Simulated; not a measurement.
# Angle-resolved view of the (211) face of fcc Al (16-atom slab), part 3 of 3

How far below the vacuum do the levels of the (211) face of fcc Al (16-atom slab) lie, and where along the normal do they sit?

DFT, PBEsol, plane-wave PAW, default files, scalar-relativistic.

So far. Step 2 (The crystal that the slab is cut from): At the Fermi level the DOS is 0.40 states/eV a cell, and on the broadened curves Al 3p holds 63 % of the total there.

## (4) Layer-resolved bands, DOS and potential (continued)

Maxima picked by a test of local sharpness, so broad peaks and shoulders can be missing; peaks within 0.45 eV of a curve's cut are left out. Valence peaks, by row, the first 40 of 55 rows:

| photon energy (eV) | binding energy (eV) | height (% of the maximum within 13 eV) | main shell | its share (%) |
| --- | --- | --- | --- | --- |
| 21.2 | 9.15 | 36.14 | Al 3s | 63.4 |
| 21.2 | 7.65 | 50.93 | Al 3s | 58.06 |
| 21.2 | 5.95 | 65.05 | Al 3s | 56.91 |
| 21.2 | 4.55 | 77.66 | Al 3s | 56.71 |
| 21.2 | 3.85 | 80.01 | Al 3s | 52.23 |
| 21.2 | 3.3 | 80.66 | Al 3p | 50.64 |
| 21.2 | 2.65 | 88.66 | Al 3p | 53.89 |
| 21.2 | 2.1 | 87.94 | Al 3p | 53.72 |
| 21.2 | 1.1 | 100 | Al 3p | 53.2 |
| 21.2 | 0.55 | 93.98 | Al 3p | 53.04 |
| 60 | 9.1 | 25.82 | Al 3s | 54.18 |
| 60 | 7.65 | 40.4 | Al 3s | 50.25 |
| 60 | 5.95 | 54.44 | Al 3p | 51.12 |
| 60 | 4.5 | 68.21 | Al 3p | 52.67 |
| 60 | 3.85 | 70.98 | Al 3p | 58.68 |
| 60 | 2.65 | 84.52 | Al 3p | 64.55 |
| 60 | 2.1 | 84.47 | Al 3p | 65.44 |
| 60 | 1.1 | 100 | Al 3p | 67.38 |
| 60 | 0.55 | 91.59 | Al 3p | 67.63 |
| 1487 | 10.1 | 34.67 | Al 3s | 90.37 |
| 1487 | 9.15 | 46.78 | Al 3s | 86.22 |
| 1487 | 8.15 | 54.28 | Al 3s | 84.17 |
| 1487 | 7.65 | 59.56 | Al 3s | 83.21 |
| 1487 | 6 | 73.3 | Al 3s | 82.58 |
| 1487 | 4.6 | 86.41 | Al 3s | 82.75 |
| 1487 | 3.85 | 86.22 | Al 3s | 80.47 |
| 1487 | 3.35 | 83.92 | Al 3s | 78.98 |
| 1487 | 2.65 | 87.57 | Al 3s | 76.55 |
| 1487 | 2.1 | 87.17 | Al 3s | 77.02 |
| 1487 | 1.05 | 100 | Al 3s | 78.34 |
| 1487 | 0.6 | 96.04 | Al 3s | 78.8 |
| 2984 | 10.1 | 37.92 | Al 3s | 94.67 |
| 2984 | 9.15 | 49.36 | Al 3s | 92.13 |
| 2984 | 8.15 | 56.13 | Al 3s | 90.83 |
| 2984 | 7.65 | 61.24 | Al 3s | 90.25 |
| 2984 | 6 | 74.66 | Al 3s | 89.82 |
| 2984 | 4.6 | 88.03 | Al 3s | 90 |
| 2984 | 3.85 | 87.14 | Al 3s | 88.6 |
| 2984 | 3.35 | 84.04 | Al 3s | 87.65 |
| 2984 | 2.65 | 86.48 | Al 3s | 86.08 |

From the Fermi level. Table of planar mean, electrostatic potential by z:

| z (Å) | planar mean, electrostatic potential (eV) |
| --- | --- |
| 0 | 4.21 |
| 1 | 4.21 |
| 2 | 4.21 |
| 3 | 4.21 |
| 4 | 4.20 |
| 5 | 4.10 |
| 6 | 2.95 |
| 7 | -2.00 |
| 8 | -5.24 |
| 9 | -4.49 |
| 10 | -4.78 |
| 11 | -4.75 |
| 12 | -4.45 |
| 13 | -4.61 |
| 14 | -4.74 |
| 15 | -4.79 |
| 16 | -4.80 |
| 17 | -3.98 |
| 18 | -4.87 |
| 19 | -4.19 |
| 20 | 1.05 |
| 21 | 3.92 |
| 22 | 4.19 |
| 23 | 4.21 |
| 24 | 4.21 |
| 25 | 4.21 |
| 26 | 4.21 |

The intensity has structure finer than the step of the table below, so its rows give means over 1 eV, whole bins alone (the curve runs from -12.8 to 1.43 eV). Peaks (eV: height): Al K-beta -1.1: 99.9; Al K-beta, E along x -2.6: 104; Al K-beta, E along y -2.1: 96.6; Al K-beta, E along z -1.1: 118; Al L2,3 -4.6: 87.3, -1.1: 99.8.

Shapes are the site's partial DOS without matrix elements, which overweights lines from ligand s bands. The intensity by emission energy less the core level's binding energy, zero at the Fermi level; means over each step; values in % of the unpolarised maximum:

| emission energy less the core level's binding energy (eV) | Al K-beta | Al K-beta, E along x | Al K-beta, E along y | Al K-beta, E along z | Al L2,3 |
| --- | --- | --- | --- | --- | --- |
| -12 | 1.63 | 1.67 | 1.65 | 1.57 | 0.0283 |
| -11 | 5.61 | 5.66 | 5.67 | 5.49 | 13.5 |
| -10 | 19.4 | 19.9 | 19.8 | 18.3 | 38.7 |
| -9 | 33.9 | 34.8 | 34.5 | 32.3 | 46.7 |
| -8 | 46.2 | 47.5 | 46.7 | 44.3 | 55.8 |
| -7 | 54.7 | 57.6 | 56.7 | 49.9 | 60.0 |
| -6 | 63.5 | 66.9 | 65.4 | 58.1 | 69.6 |
| -5 | 70.5 | 76.6 | 74.4 | 60.4 | 79.8 |
| -4 | 80.4 | 87.3 | 83.9 | 69.9 | 80.8 |
| -3 | 93.5 | 95.5 | 93.5 | 91.3 | 78.2 |
| -2 | 96.1 | 95.4 | 95.9 | 96.9 | 75.6 |
| -1 | 97.0 | 86.2 | 92.0 | 112 | 93.9 |
| 0 | 51.5 | 44.5 | 47.6 | 56.5 | 43.5 |

Shapes are the site's partial DOS without matrix elements, which overweights lines from ligand s bands. Emission peaks, by row:

| line | energy (eV) | height (%) |
| --- | --- | --- |
| Al K-beta | -5.85 | 64.97 |
| Al K-beta | -2.6 | 98.75 |
| Al K-beta | -1.1 | 100 |
| Al K-beta, E along x | -5.8 | 69.67 |
| Al K-beta, E along x | -4.75 | 80.34 |
| Al K-beta, E along x | -3.75 | 93.44 |
| Al K-beta, E along x | -2.55 | 103.6 |
| Al K-beta, E along x | -1.2 | 89.31 |
| Al K-beta, E along y | -2.7 | 96.27 |
| Al K-beta, E along y | -2.05 | 96.62 |
| Al K-beta, E along z | -7.7 | 47.73 |
| Al K-beta, E along z | -6.1 | 59.75 |
| Al K-beta, E along z | -4.45 | 67.57 |
| Al K-beta, E along z | -2.7 | 96.83 |
| Al K-beta, E along z | -1.05 | 118.1 |
| Al L2,3 | -6 | 73.17 |
| Al L2,3 | -4.6 | 87.41 |
| Al L2,3 | -3.85 | 85.04 |
| Al L2,3 | -3.4 | 80.08 |
| Al L2,3 | -2.65 | 81.59 |
| Al L2,3 | -2.1 | 82.29 |
| Al L2,3 | -1.05 | 100 |
| Al L2,3 | -0.6 | 98.79 |

The spectra weight each projected shell by its atomic cross section (Dirac–Hartree–Slater) and angular factor, for unpolarised light with the analyser at 54.7° from the beam. Broadening, on top of any smearing of the DOS itself: a Gaussian of 0.15 eV and a Lorentzian of 0.2 eV plus 0 times the binding energy (full widths), Fermi edge at 300 K. Each atom is damped by exp[−depth/(λ cos θ)], θ = 75° from the normal, λ from the universal curve. Curves are cut 10 eV under the photon energy, above any shell that the free atom's threshold puts out of reach, or at the lower edge of the window: 11.2 eV at 21.2 eV, 12.8 eV at 60 eV, 12.8 eV at 1486.7 eV, 12.8 eV at 2984.3 eV and 12.8 eV at 8047.8 eV. Dipole terms alone, which is rough above 3 keV; no background, satellites or final-state effects.

How the area divides among the shells (%):

| shell | 21.2 eV | 60 eV | 1486.7 eV | 2984.3 eV | 8047.8 eV |
| --- | --- | --- | --- | --- | --- |
| Al 3s | 52.8 | 41.0 | 81.1 | 89.1 | 95.4 |
| Al 3p | 47.2 | 59.0 | 18.9 | 10.9 | 4.6 |

Regions along c: top from 16.5 to 23.4 Å, middle from 11.8 to 14.6 Å.

States with weight above 0.08 nearest the zero at (½,0) of the zone, within the window kept, -8.0 to 1.5 eV (levels that the program groups as degenerate share a row):

| E (eV) | weight, total | weight, top | weight, middle |
| --- | --- | --- | --- |
| -3.06 | 2.00 | 0.61 | 0.14 |
| -2.57 | 2.00 | 0.60 | 0.42 |
| -2.18 | 2.00 | 0.56 | 0.49 |
| -1.71 | 2.00 | 0.61 | 0.53 |
| -1.18 | 2.00 | 0.52 | 0.37 |
| -0.68 | 2.00 | 0.49 | 0.43 |
| -0.29 | 2.00 | 0.60 | 0.37 |
| 0.40 | 2.00 | 0.50 | 0.40 |
| 0.98 | 2.00 | 0.57 | 0.33 |
| 1.22 | 2.00 | 0.58 | 0.31 |

States with weight above 0.08 nearest the zero at Γ of the zone, within the window kept, -8.0 to 1.5 eV (levels that the program groups as degenerate share a row):

| E (eV) | weight, total | weight, top | weight, middle |
| --- | --- | --- | --- |
| -2.08 | 1.00 | 0.33 | 0.17 |
| -1.88 | 1.00 | 0.33 | 0.17 |
| -0.86 | 1.00 | 0.28 | 0.23 |
| -0.34 | 1.00 | 0.32 | 0.14 |
| 0.31 | 1.00 | 0.27 | 0.19 |
| 0.61 | 1.00 | 0.09 | 0.41 |
| 0.65 | 1.00 | 0.09 | 0.44 |
| 1.06 | 1.00 | 0.27 | 0.14 |
| 1.12 | 1.00 | 0.25 | 0.08 |
| 1.25 | 1.00 | 0.32 | 0.09 |

States with weight above 0.08 nearest the zero at (0,½) of the zone, within the window kept, -8.0 to 1.5 eV (levels that the program groups as degenerate share a row):

| E (eV) | weight, total | weight, top | weight, middle |
| --- | --- | --- | --- |
| -3.00 | 1.00 | 0.32 | 0.29 |
| -2.36 | 1.00 | 0.34 | 0.20 |
| -1.83 | 1.00 | 0.28 | 0.14 |
| -1.71 | 1.00 | 0.31 | 0.14 |
| -1.30 | 1.00 | 0.29 | 0.16 |
| -1.01 | 1.00 | 0.31 | 0.17 |
| -0.14 | 1.00 | 0.30 | 0.15 |
| -0.14 | 1.00 | 0.24 | 0.20 |
| 0.77 | 1.00 | 0.32 | 0.16 |
| 1.27 | 1.00 | 0.25 | 0.22 |

States with weight above 0.08 nearest the zero at (½,½) of the zone, within the window kept, -8.0 to 1.5 eV (levels that the program groups as degenerate share a row):

| E (eV) | weight, total | weight, top | weight, middle |
| --- | --- | --- | --- |
| -1.92 | 2.00 | 0.51 | 0.41 |
| -1.36 | 2.00 | 0.46 | 0.42 |
| -0.40 | 2.00 | 0.48 | 0.48 |
| -0.33 | 2.00 | 0.39 | 0.63 |
| 0.25 | 2.00 | 0.52 | 0.25 |
| 0.56 | 2.00 | 0.42 | 0.50 |
| 0.66 | 2.00 | 0.37 | 0.59 |
| 0.83 | 2.00 | 0.54 | 0.25 |
| 1.22 | 2.00 | 0.56 | 0.63 |
| 1.34 | 2.00 | 0.67 | 0.30 |

The largest force component on a free atom is 0.028 eV/Å, so the atoms are at rest for these settings too. At the Fermi level the DOS is 6.51 states/eV a cell, and on the broadened curves Al 3p holds 69 % of the total there.

## (5) Density and potential on the grid

The density, the localisation function and the potential are written on the grid, to look at the bonding.

The input, input.yaml:

```yaml
crystal:
  lattice:
    - [2.8635066922, 0.0, 0.0]
    - [-5.7270133844, 7.0141302708, 0.0]
    - [0.0, 0.0, 26.3993476966]
  atoms:
    - { symbol: Al, position: [0.6940716548, 0.8470358274, 0.7293929505] }
    - { symbol: Al, position: [0.5395466926, 0.5197733463, 0.7003438443] }
    - { symbol: Al, position: [0.3744923502, 0.1872461751, 0.6746810078] }
    - { symbol: Al, position: [0.2062844395, 0.8531422198, 0.6377690709] }
    - { symbol: Al, position: [0.0387493137, 0.5193746568, 0.6077811633] }
    - { symbol: Al, position: [0.8750000003, 0.1875000002, 0.578280644] }
    - { symbol: Al, position: [0.7083333333, 0.8541666667, 0.546968387] }
    - { symbol: Al, position: [0.5416666663, 0.5208333332, 0.515656129] }
    - { symbol: Al, position: [0.3750000003, 0.1875000002, 0.484343871] }
    - { symbol: Al, position: [0.2083333333, 0.8541666667, 0.453031613] }
    - { symbol: Al, position: [0.0416666663, 0.5208333332, 0.421719356] }
    - { symbol: Al, position: [0.877917353, 0.1889586765, 0.3922188367] }
    - { symbol: Al, position: [0.7103822271, 0.8551911136, 0.3622309291] }
    - { symbol: Al, position: [0.5421743164, 0.5210871582, 0.3253189922] }
    - { symbol: Al, position: [0.3771199741, 0.188559987, 0.2996561557] }
    - { symbol: Al, position: [0.2225950118, 0.8612975059, 0.2706070495] }
kpoints:
  mp_grid: { grid: [16, 16, 1] }
scf:
  occupations: { method: fermi_dirac, width: 0.05 }
  n_extra_bands: 13
hamiltonian:
  xc: pbesol
  pseudopotentials: { kind: paw }
output:
  forces: true
  write_density: true
  write_potential: true
  elf: true
  volumetric_format: npy
```

Launch:

```
$ dft run input.yaml --threads 2 --pin off --max-ram 4096MiB --backend cpu --events-out ev --progress --plain --runs-dir out
```

Numbers of over 12 decimals in the logs are rounded to 6 here.

Output:

```text
[...]
Crystal: 16 atoms, lattice volume = 530.231 Å³
Basis set: ecut = 420 eV, 10387 PW (Γ), exchange–correlation on 40×128×360 points (8 copies of the dense FFT grid, shifted against one another)
Bands: 37, of which v1, the nominal top of the filled ones, is band 24 counted from 1 (23 counted from 0)
Symmetry: 4 space group operations
[...]
k-points: 81 of 256
[...]
SCF iter   1: F=—  HF=-8390.029477 eV  |F-HF|=—  |Δ(HF+E_count)|=         —  Δρ=1.07e-3  dr2=1.37e-2  ethr=1.77e-3  ⟨swp⟩=10.8  Hψ=19530  notcnv=0  defer=79
[...]
SCF iter   6: F=-8390.032226 eV  HF=-8390.032226 eV  |F-HF|=4.97e-9  |Δ(HF+E_count)|=   1.42e-7  Δρ=1.31e-6  dr2=2.97e-8  ethr=2.08e-10  ⟨swp⟩=26.7  Hψ=30122  notcnv=0
SCF 1 converged in 6 iterations: F = -8390.032226 eV  dr2 = 2.97e-8
[...]
SCF converged after 6 iterations
Free energy (F): -8390.032226 eV
[...]
Internal energy: -8389.978193 eV  (E = F + TS)
E sigma→0 (E₀):  -8390.005209 eV
Entropy (-TS):   -0.054034 eV (-3.377 meV/atom)
Fermi energy:    1.853211 eV
[...]
--- Forces (eV/Å), atoms counted from 1 ---
  atom   1  Al     0.00000000    -0.01515022    -0.00075349
  atom   2  Al     0.00000000     0.02247036    -0.00175575
  atom   3  Al     0.00000000     0.00597290    -0.00098693
  atom   4  Al     0.00000000    -0.00200796     0.01110809
  atom   5  Al     0.00000000    -0.02762959    -0.01164545
  atom   6  Al     0.00000000     0.00821252     0.06681054
  atom   7  Al     0.00000000    -0.00699237    -0.08742496
  atom   8  Al     0.00000000    -0.01632777    -0.04678430
  atom   9  Al     0.00000000     0.01632777     0.04678430
  atom  10  Al     0.00000000     0.00699237     0.08742496
  atom  11  Al     0.00000000    -0.00821252    -0.06681054
  atom  12  Al     0.00000000     0.02762959     0.01164545
  atom  13  Al     0.00000000     0.00200796    -0.01110809
  atom  14  Al     0.00000000    -0.00597290     0.00098693
  atom  15  Al     0.00000000    -0.02247036     0.00175575
  atom  16  Al     0.00000000     0.01515022     0.00075349
  max |Σ_I F_I| component: 1.80e-17 eV/Å
--- Band table (eV; the first three rows and the last of 81) ---
  k-point 0: bands = [... 20 lower, 1.5173, 2.1662, 2.4588, 2.5046, 2.9179, 2.9737, 3.1004, 3.6375, ... 9 higher]
  k-point 1: bands = [... 20 lower, 1.4952, 1.7731, 2.2293, 2.3731, 2.9723, 3.1616, 3.3596, 3.5231, ... 9 higher]
  k-point 2: bands = [... 20 lower, 1.1185, 1.4504, 1.7946, 2.2600, 2.7416, 3.0655, 3.4274, 3.8892, ... 9 higher]
  k-point 80: bands = [... 20 lower, 1.4547, 1.4547, 1.5265, 1.5265, 2.1068, 2.1068, 2.4128, 2.4128, ... 9 higher]
```

Wall time 54 s (2 threads of Arm Neoverse V2, shared host); peak memory 1.5 GiB.

Valence density in the ca plane at fractional y = 0.847, with atoms of Al within 0.2 Å of it. It is the smooth field of the valence electrons, not physical close to the nuclei.

Ten even steps from '0' (0.00 e/Å³) to '9' (0.23 e/Å³), each cell a mean:
```
99866899998898997679999889999766752100000000
89633699899888974348999998898434663100000000
89533599889888973248998988898433563100000000
99755799999988985469999999999655753100000000
99988999976789898899998668999988742100000000
98899889843479889988996336998898642100000000
98888889842379888888995335998898632000000000
99999999964589899999997547998999742100000000
```
Columns run along c (16.0 Å, from fractional 0.31 to 0.92 of the cell), rows up along a (2.9 Å). Atoms in or near the plane, at fractional coordinates: Al at (0.73, 0.69), Al at (0.64, 0.21), Al at (0.55, 0.71), Al at (0.45, 0.21), Al at (0.36, 0.71).

ELF in the ca plane at fractional y = 0.847, with atoms of Al within 0.2 Å of it. It is the smooth field of the valence electrons, not physical close to the nuclei.

Ten even steps from '0' (0.00) to '9' (0.85), each cell a mean:
```
77522577765677763136777557776325999742000000
66211167677766740115777777664122599852100000
66211167667666630204776776664142599852100000
67411377766666751126777667775213899742000000
77755677642367776567775225776668998631000000
77777677511047667766772112666689986421000000
76676667402037667766761111666689986421000000
77766777620157777667774114776689997531000000
```
Columns run along c (16.0 Å, from fractional 0.31 to 0.92 of the cell), rows up along a (2.9 Å). Atoms in or near the plane, at fractional coordinates: Al at (0.73, 0.69), Al at (0.64, 0.21), Al at (0.55, 0.71), Al at (0.45, 0.21), Al at (0.36, 0.71).

Electrostatic potential energy in the ca plane at fractional y = 0.847, with atoms of Al within 0.2 Å of it. With pseudopotentials it is smooth inside the atoms' cores, unlike the true potential.

Ten even steps from '0' (-16 eV) to '9' (6 eV), each cell a mean:
```
75100157631257630003664114674000268999999999
73034037776677502411677667761143058999999999
73045037877787503521587777861253048999999999
74011047643467620102675335763010168999999999
76421466300036752135751001576312579999999999
67766776114205776677730330377766789999999999
68777786125305787778730451278777899999999999
67544576201016764356740110477534689999999999
```
Columns run along c (16.0 Å, from fractional 0.31 to 0.92 of the cell; values clipped at the 3rd and 97th percentile), rows up along a (2.9 Å). Atoms in or near the plane, at fractional coordinates: Al at (0.73, 0.69), Al at (0.64, 0.21), Al at (0.55, 0.71), Al at (0.45, 0.21), Al at (0.36, 0.71).

## (6) Other settings

This step: DFT, PBEsol, plane-wave PAW, default files, scalar-relativistic; changed: scf.algorithm = "direct_min", scf.initial_density.chi_scale = 0.1.

Some settings are changed to see whether the read-outs move.

input.yaml, as its differences from that of step 5:

```diff
@@ -27,2 +27,4 @@
   n_extra_bands: 13
+  algorithm: direct_min
+  initial_density: { chi_scale: 0.1 }
 hamiltonian:
@@ -32,5 +34,8 @@
   forces: true
-  write_density: true
   write_potential: true
-  elf: true
-  volumetric_format: npy
+  volumetric_format: []
+  dos:
+    projected: true
+    de: 0.05
+    e_range: [-30, 12]
+    method: { smearing: { sigma: 0.15, scheme: gaussian } }
```

Output:

```text
[...]
Crystal: 16 atoms, lattice volume = 530.231 Å³
Basis set: ecut = 420 eV, 10387 PW (Γ), exchange–correlation on 40×128×360 points (8 copies of the dense FFT grid, shifted against one another)
Bands: 37, of which v1, the nominal top of the filled ones, is band 24 counted from 1 (23 counted from 0)
Symmetry: 4 space group operations
[...]
k-points: 81 of 256
[...]
SCF iter   8: F=-8390.032226 eV  HF=-8390.032226 eV  |F-HF|=1.22e-8  |Δ(HF+E_count)|=   2.32e-8  Δρ=6.78e-7  dr2=1.38e-8  ethr=4.11e-10  ⟨swp⟩=4.1  Hψ=6781  notcnv=0  defer=4
SCF 1 converged in 8 iterations: F = -8390.032226 eV  dr2 = 1.38e-8
[...]
SCF converged after 8 iterations
Stability not checked: this state was not tested for a lower state beside it, because a direct minimisation reached the state, and no test of it is asked (direct_minimisation; see scf.lower_state_search)
Free energy (F): -8390.032226 eV
[...]
Internal energy: -8389.978193 eV  (E = F + TS)
E sigma→0 (E₀):  -8390.005209 eV
Entropy (-TS):   -0.054033 eV (-3.377 meV/atom)
Fermi energy:    1.853089 eV
[...]
--- Forces (eV/Å), atoms counted from 1 ---
  atom   1  Al     0.00000000    -0.01516070    -0.00074227
  atom   2  Al     0.00000000     0.02247919    -0.00172565
  atom   3  Al     0.00000000     0.00597106    -0.00097607
  atom   4  Al     0.00000000    -0.00198327     0.01112083
  atom   5  Al     0.00000000    -0.02765567    -0.01166825
  atom   6  Al     0.00000000     0.00819925     0.06677906
  atom   7  Al     0.00000000    -0.00697571    -0.08749065
  atom   8  Al     0.00000000    -0.01630189    -0.04680692
  atom   9  Al     0.00000000     0.01630189     0.04680692
  atom  10  Al     0.00000000     0.00697571     0.08749065
  atom  11  Al     0.00000000    -0.00819925    -0.06677906
  atom  12  Al     0.00000000     0.02765567     0.01166825
  atom  13  Al     0.00000000     0.00198327    -0.01112083
  atom  14  Al     0.00000000    -0.00597106     0.00097607
  atom  15  Al     0.00000000    -0.02247919     0.00172565
  atom  16  Al     0.00000000     0.01516070     0.00074227
  max |Σ_I F_I| component: 3.47e-18 eV/Å
--- Band table (eV; the first three rows and the last of 81) ---
  k-point 0: bands = [... 20 lower, 1.5172, 2.1661, 2.4586, 2.5045, 2.9177, 2.9736, 3.1003, 3.6374, ... 9 higher]
  k-point 1: bands = [... 20 lower, 1.4951, 1.7730, 2.2292, 2.3730, 2.9722, 3.1615, 3.3595, 3.5230, ... 9 higher]
  k-point 2: bands = [... 20 lower, 1.1184, 1.4503, 1.7945, 2.2599, 2.7414, 3.0654, 3.4273, 3.8891, ... 9 higher]
  k-point 80: bands = [... 20 lower, 1.4546, 1.4546, 1.5264, 1.5264, 2.1067, 2.1067, 2.4127, 2.4127, ... 9 higher]
```

Elapsed: 4.4 min, on 2 threads; peak memory 2.8 GiB.

Side by side:

| quantity | this run | base run | difference |
| --- | --- | --- | --- |
| work function, upper face (eV) | 4.2134 | 4.2131 | 3.0e-4 |
| work function, lower face (eV) | 4.2134 | 4.2131 | 3.0e-4 |

The work function move by 0.00 eV at most against the base run, and the converged energy is the same to the last digits.

## (7) Outcome

| Property | Result |
| --- | --- |
| work function | 4.21 eV |

What this shows: The Fermi level of the (211) face of fcc Al (16-atom slab) lies 4.21 eV below the vacuum. No level with weight over 0.3 between −3.0 and 1.5 eV at the labelled points has over 36 % of its weight in the top region and under 6 % in the middle, the test used here for a surface state; levels near these limits can still be surface states of a thicker slab. At 21.2 eV the valence spectrum has its highest listed peaks within 10.8 eV at 0.6 eV (Al 3p), 1.1 eV (Al 3p), 2.1 eV (Al 3p), 2.6 eV (Al 3p) and 3.3 eV (Al 3p). At 1486.7 eV the valence spectrum has its highest listed peaks within 12.4 eV at 0.6 eV (Al 3s), 1.1 eV (Al 3s), 2.1 eV (Al 3s), 2.6 eV (Al 3s) and 4.6 eV (Al 3s). The shell named is the one with most of the intensity, cross sections included, not always the one with most states there. In the main run, from 1486.7 eV towards hard X-rays the Al 3s share grows by 14 points, as its cross section falls more slowly with photon energy than those of the shells it gains on. The slab's own atoms span 12.1 Å, so bulk bands appear as a few quantum-well levels, and states of the two faces can mix.

[Logs are printed without paths, hosts, clocks, repeated set-up lines and the standing remarks that a program may print on its own settings, such as how far it seeks lower states.]

[Hosts, paths, dates, database ids (printed as entryN), source tags and the programs' standing remarks are cut or masked in the printed files.]

[Maps of the electrostatic potential energy from the program leave out the sawtooth potential of an applied field or a dipole correction, so their vacuum need not be flat; work functions include it.]
